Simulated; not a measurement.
# MgSiN2 (Pna2_1): converging the G0W0 gap, part 2 of 2

How do accuracy and time trade against each other in G0W0 on MgSiN2 (Pna2_1)?

G0W0 on LDA, plane waves, PAW; PAW set soft_1. Known limits of the many-body steps: not at the basis limit; coarse k mesh.

So far. Step 4 (931 empty bands, screening to 180 eV): Against the run with 4×2×4 mesh, 433 empty bands, screening to 108 eV, PAW set soft_1 files, the gap moves by +0.11 eV.

### 5. Changing the k mesh: 2×2×2 mesh, 433 empty bands, screening to 108 eV, PAW set soft_1 files

Only the mesh changes. It samples the long-range screening, which converges on its own terms. Bands and cutoff differ from the step before, so it is read against an earlier run that matches them.

input.yaml

```yaml
crystal:
  lattice:
    - [5.27078, 0.0, 0.0]
    - [0.0, 6.46916, 0.0]
    - [0.0, 0.0, 4.98401]
  atoms:
    - { symbol: Mg, position: [0.08448, 0.62255, 0.9866] }
    - { symbol: Mg, position: [0.91552, 0.37745, 0.4866] }
    - { symbol: Mg, position: [0.41552, 0.12255, 0.4866] }
    - { symbol: Mg, position: [0.58448, 0.87745, 0.9866] }
    - { symbol: Si, position: [0.0693, 0.1249, 0.0] }
    - { symbol: Si, position: [0.9307, 0.8751, 0.5] }
    - { symbol: Si, position: [0.4307, 0.6249, 0.5] }
    - { symbol: Si, position: [0.5693, 0.3751, 0.0] }
    - { symbol: "N", position: [0.04855, 0.09562, 0.3472] }
    - { symbol: "N", position: [0.95145, 0.90438, 0.8472] }
    - { symbol: "N", position: [0.45145, 0.59562, 0.8472] }
    - { symbol: "N", position: [0.54855, 0.40438, 0.3472] }
    - { symbol: "N", position: [0.10859, 0.65527, 0.4102] }
    - { symbol: "N", position: [0.89141, 0.34473, 0.9102] }
    - { symbol: "N", position: [0.39141, 0.15527, 0.9102] }
    - { symbol: "N", position: [0.60859, 0.84473, 0.4102] }
kpoints:
  mp_grid: { grid: [2, 2, 2] }
hamiltonian:
  xc: lda
  pseudopotentials: { kind: paw, paw: { folder: soft_1 }, xc_functional: pbe }
scf:
  occupations: { method: fixed }
gw:
  n_empty_bands: 433
  ecut_chi: 108
  qp_bands: [v4, c4]
  qp_kpoints: band_edges
  screening: { model: contour_deformation }
```

Run with:

```
dft run input.yaml --threads 3 --pin off --max-ram 92160MiB --backend cuda --events-out ev --progress --plain --runs-dir out --devices 1 --max-vram 13GiB
```

Numbers of over 12 decimals in the logs are rounded to 6 here.

Output:

```text
GPUs: using 1 of 1 available (devices: 1).
[...]
GPU FFT provider: cuFFT
GPU libraries: cuBLAS 13.8.2, cuFFT 12.4.0, cuSOLVER 12.3.4
Crystal: 16 atoms, lattice volume = 169.942 Å³
Basis set: ecut = 420 eV, 3341 PW (Γ)
Bands: 64, of which v1, the nominal top of the filled ones, is band 48 counted from 1 (47 counted from 0)
Symmetry: 4 space group operations
[...]
k-points: 8
[...]
0    52     13.4929    -5.7780    -4.4086   -11.1524  0.8221    14.4670    14.4586  root
[...]
7    49     12.9409    -6.6339    -4.2839   -11.9014  0.8218    13.9328    13.9245  root
     7    50     12.9409    -6.6339    -4.2839   -11.9014  0.8218    13.9328    13.9245  root
     7    51     13.7566    -6.9875    -4.3555   -12.3595  0.8147    14.7828    14.7731  root
     7    52     13.7566    -6.9875    -4.3555   -12.3595  0.8147    14.7828    14.7731  root
[key lines of the parts left out:]
SCF converged after 9 iterations
Free energy (F): -13053.366163 eV
Fermi energy:    7.634202 eV
```

Run time: 20 s. Hardware: 1 × NVIDIA H100 80GB HBM3 (shared by 6 runs) with 3 threads of AMD EPYC 7R13 (Zen 3), shared host; peak memory 1.5 GiB; 22 s of CPU time.

Numbers from this step:

* bands summed: 481
* RPA ε∞ on this mesh (eigenvalues): 4.240, 4.310, 4.335
* plane waves in the screening matrix: 439
* G0W0 gap on the mesh: 5.672 eV
* k of the valence top: 0, -0.5, -0.5
* k of the conduction bottom: 0, 0, 0
* starting gap on the mesh: 4.127 eV
* least direct G0W0 gap on the computed points: 6.164 eV

Against the run with 4×2×4 mesh, 433 empty bands, screening to 108 eV, PAW set soft_1 files, the gap moves by +0.007 eV.

### 6. Changing the frequency model: 4×2×4 mesh, 931 empty bands, screening to 180 eV, plasmon pole, PAW set soft_1 files

A plasmon pole stands in for the full frequency dependence of the screening; this run shows what that costs in accuracy. Bands and cutoff differ from the step before, so it is read against an earlier run that matches them.

Edit input.yaml of step 5 so:

```diff
@@ -23,3 +23,3 @@
 kpoints:
-  mp_grid: { grid: [2, 2, 2] }
+  mp_grid: { grid: [4, 2, 4] }
 hamiltonian:
@@ -30,6 +30,6 @@
 gw:
-  n_empty_bands: 433
-  ecut_chi: 108
+  n_empty_bands: 931
+  ecut_chi: 180.0
   qp_bands: [v4, c4]
   qp_kpoints: band_edges
-  screening: { model: contour_deformation }
+  screening: { model: godby_needs }
```

Output:

```text
GPUs: using 1 of 1 available (devices: 1).
[...]
GPU FFT provider: cuFFT
GPU libraries: cuBLAS 13.8.2, cuFFT 12.4.0, cuSOLVER 12.3.4
Crystal: 16 atoms, lattice volume = 169.942 Å³
Basis set: ecut = 420 eV, 3341 PW (Γ)
Bands: 64, of which v1, the nominal top of the filled ones, is band 48 counted from 1 (47 counted from 0)
Symmetry: 4 space group operations
[...]
k-points: 18 of 32 (time reversal used)
[...]
0    52     13.4924    -5.8372    -4.4061   -11.1530  0.8354    14.4064    14.4022  root
[...]
17    49     12.9404    -6.6976    -4.2913   -11.9019  0.8337    13.8574    13.8533  root
    17    50     12.9404    -6.6976    -4.2913   -11.9019  0.8337    13.8574    13.8533  root
    17    51     13.7559    -7.0447    -4.3738   -12.3605  0.8278    14.7024    14.6979  root
    17    52     13.7559    -7.0447    -4.3738   -12.3605  0.8278    14.7024    14.6979  root
[key lines of the parts left out:]
SCF converged after 9 iterations
Free energy (F): -13053.386441 eV
Fermi energy:    7.632073 eV
```

It took 3.2 min on 1 × NVIDIA H100 80GB HBM3 (shared by 6 runs) with 3 threads; peak memory 6.6 GiB; 6.9 min of CPU time.

This step gave:

| Quantity | Value |
| --- | --- |
| bands summed | 979 |
| plasmon-pole fit frequency | 27.91 eV |
| RPA ε∞ on this mesh (eigenvalues) | 4.194, 4.203, 4.251 |
| plane waves in the screening matrix | 931 |
| G0W0 gap on the mesh | 5.736 eV |
| k of the valence top | 0, -0.5, -0.5 |
| k of the conduction bottom | 0, 0, 0 |
| starting gap on the mesh | 4.128 eV |
| least direct G0W0 gap on the computed points | 6.227 eV |

Against the run with 4×2×4 mesh, 931 empty bands, screening to 180 eV, PAW set soft_1 files, the gap moves by −0.04 eV.

### 7. Changing the files and raising the bands: 4×2×4 mesh, 1381 empty bands, screening to 234 eV, hard PAW files

Other atomic data (hard PAW) test the pseudisation: the cutoff goes from 420 to 870 eV, with the same valence electrons. Bands and screening cutoff change too, so the step is no clean test of the files.

This step: G0W0 on LDA, plane waves, PAW.

Edit input.yaml of step 6 so:

```diff
@@ -26,3 +26,3 @@
   xc: lda
-  pseudopotentials: { kind: paw, paw: { folder: soft_1 }, xc_functional: pbe }
+  pseudopotentials: { kind: paw, source: dft }
 scf:
@@ -30,6 +30,6 @@
 gw:
-  n_empty_bands: 931
-  ecut_chi: 180.0
+  n_empty_bands: 1381
+  ecut_chi: 234.0
   qp_bands: [v4, c4]
   qp_kpoints: band_edges
-  screening: { model: godby_needs }
+  screening: { model: contour_deformation }
```

Output:

```text
GPUs: using 1 of 1 available (devices: 1).
[...]
GPU FFT provider: cuFFT
GPU libraries: cuBLAS 13.8.2, cuFFT 12.4.0, cuSOLVER 12.3.4
Crystal: 16 atoms, lattice volume = 169.942 Å³
Basis set: ecut = 870 eV, 9893 PW (Γ)
Bands: 64, of which v1, the nominal top of the filled ones, is band 48 counted from 1 (47 counted from 0)
Symmetry: 4 space group operations
[...]
k-points: 18 of 32 (time reversal used)
[...]
0    52     13.5009    -5.7615    -4.4924   -11.1083  0.8241    14.3613    14.3553  root
[...]
17    49     12.9467    -6.6409    -4.3840   -11.8680  0.8235    13.7953    13.7897  root
    17    50     12.9467    -6.6409    -4.3840   -11.8680  0.8235    13.7953    13.7897  root
    17    51     13.7641    -7.0214    -4.4852   -12.3491  0.8157    14.6128    14.6066  root
    17    52     13.7641    -7.0214    -4.4852   -12.3491  0.8157    14.6128    14.6066  root
[key lines of the parts left out:]
SCF converged after 9 iterations
Free energy (F): -13053.280036 eV
Fermi energy:    7.638518 eV
```

It took 5.1 min on 1 × NVIDIA H100 80GB HBM3 (shared by 6 runs) with 3 threads; peak memory 10 GiB.

This step gave:

```yaml
bands_summed: 1429
rpa_eps_infinity_on_this_mesh_eigenvalues: 4.190, 4.198, 4.247
plane_waves_in_the_screening_matrix: 1393
g0w0_gap_on_the_mesh: 5.836 eV
k_of_the_valence_top: 0, -0.5, -0.5
k_of_the_conduction_bottom: 0, 0, 0
starting_gap_on_the_mesh: 4.135 eV
least_direct_g0w0_gap_on_the_computed_points: 6.310 eV
```

Against the run with 4×2×4 mesh, 931 empty bands, screening to 180 eV, PAW set soft_1 files, the gap moves by +0.06 eV.

### 8. Convergence and cost

Times are wall times on 1 × NVIDIA H100 80GB HBM3 (shared by 6 runs) with 3 threads of AMD EPYC 7R13 (Zen 3), shared host, good to a factor of about two.

| mesh | files | frequency | bands summed | cutoff (eV) | start (eV) | G0W0 (eV) | time | host memory (GiB) |
| --- | --- | --- | --- | --- | --- | --- | --- | --- |
| 4×2×4 | PAW set soft_1 | contour deformation | 201 | 54 | 4.128 | 5.385 | 21 s | 1.4 |
| 4×2×4 | PAW set soft_1 | contour deformation | 481 | 108 | 4.128 | 5.665 | 30 s | 2.1 |
| 4×2×4 | PAW set soft_1 | contour deformation | 979 | 180 | 4.128 | 5.775 | 78 s | 4.2 |
| 2×2×2 | PAW set soft_1 | contour deformation | 481 | 108 | 4.127 | 5.672 | 20 s | 1.5 |
| 4×2×4 | PAW set soft_1 | plasmon pole | 979 | 180 | 4.128 | 5.736 | 3.2 min | 6.6 |
| 4×2×4 | hard PAW | contour deformation | 1429 | 234 | 4.135 | 5.836 | 5.1 min | 10 |

The parts of the quasiparticle energy at the two band edges (eV; QP = start + Σx + Σc − Vxc):

| run | edge | start | Σx | Σc | Vxc | Z | QP |
| --- | --- | --- | --- | --- | --- | --- | --- |
| 201 bands | valence top | 7.63 | -21.42 | 3.63 | -17.65 | 0.79 | 7.50 |
| 201 bands | conduction bottom | 11.76 | -9.50 | -3.75 | -14.37 | 0.82 | 12.88 |
| 481 bands | valence top | 7.63 | -21.42 | 3.18 | -17.65 | 0.78 | 7.04 |
| 481 bands | conduction bottom | 11.76 | -9.50 | -3.93 | -14.37 | 0.82 | 12.71 |
| 979 bands | valence top | 7.63 | -21.42 | 2.91 | -17.65 | 0.78 | 6.77 |
| 979 bands | conduction bottom | 11.76 | -9.50 | -4.09 | -14.37 | 0.82 | 12.54 |

### 9. Outcome

```yaml
201_bands_54_ev: 5.385 eV
481_bands_108_ev: 5.665 eV
979_bands_180_ev: 5.775 eV
estimated_limit_in_bands_and_cutoff: 5.88 eV
mesh_and_start: 4×2×4, LDA
```

**Reading.** A line in one over the bands through the two highest rungs gives 5.88 eV, +0.11 eV from the top rung; the pair below gives 5.87 eV, in fair agreement. The rungs stand 0.50 eV (201 bands), 0.22 eV (481 bands) and 0.11 eV (979 bands) from it. From 201 to 979 bands the gap moves by +0.39 eV while the time grows 3.8-fold. Σc changes by −0.73 eV at the valence top and −0.34 eV at the conduction bottom, so the valence edge carries most of the change. On the 2×2×2 mesh in place of 4×2×4 the gap differs by +0.01 eV, of which −0.001 eV is already in the start. The plasmon-pole model gives −0.04 eV against contour deformation, 2 % of the correction, and saved no time in this program. With hard PAW files and 1429 bands the gap is 5.84 eV; the line for the PAW set soft_1 files gives 5.81 eV at that count, a difference of +0.03 eV that holds the line's own error too. The 4×2×4 mesh is coarse for this cell (its supercell is 13 Å along the shortest edge). The RPA ε∞ on it, from the LDA start, is 4.19, 4.20 and 4.25; such meshes misread the long-range screening, most where the gap is narrow.

[Paths, hosts, dates, memory and timing lines, banners, echoed tables and standing remarks are left out of the program output.]

[Logs are printed without paths, hosts, clocks, repeated set-up lines and the standing remarks that a program may print on its own settings, such as how far it seeks lower states.]

[Runs of the session that timed out or met a known fault of the program may be left out.]

[Cells called generated may have been cut or substituted from an entry of the Crystallography Open Database or the Materials Project.]

[Hosts, paths, dates, database ids (printed as entryN), source tags and the programs' standing remarks are cut or masked in the printed files.]
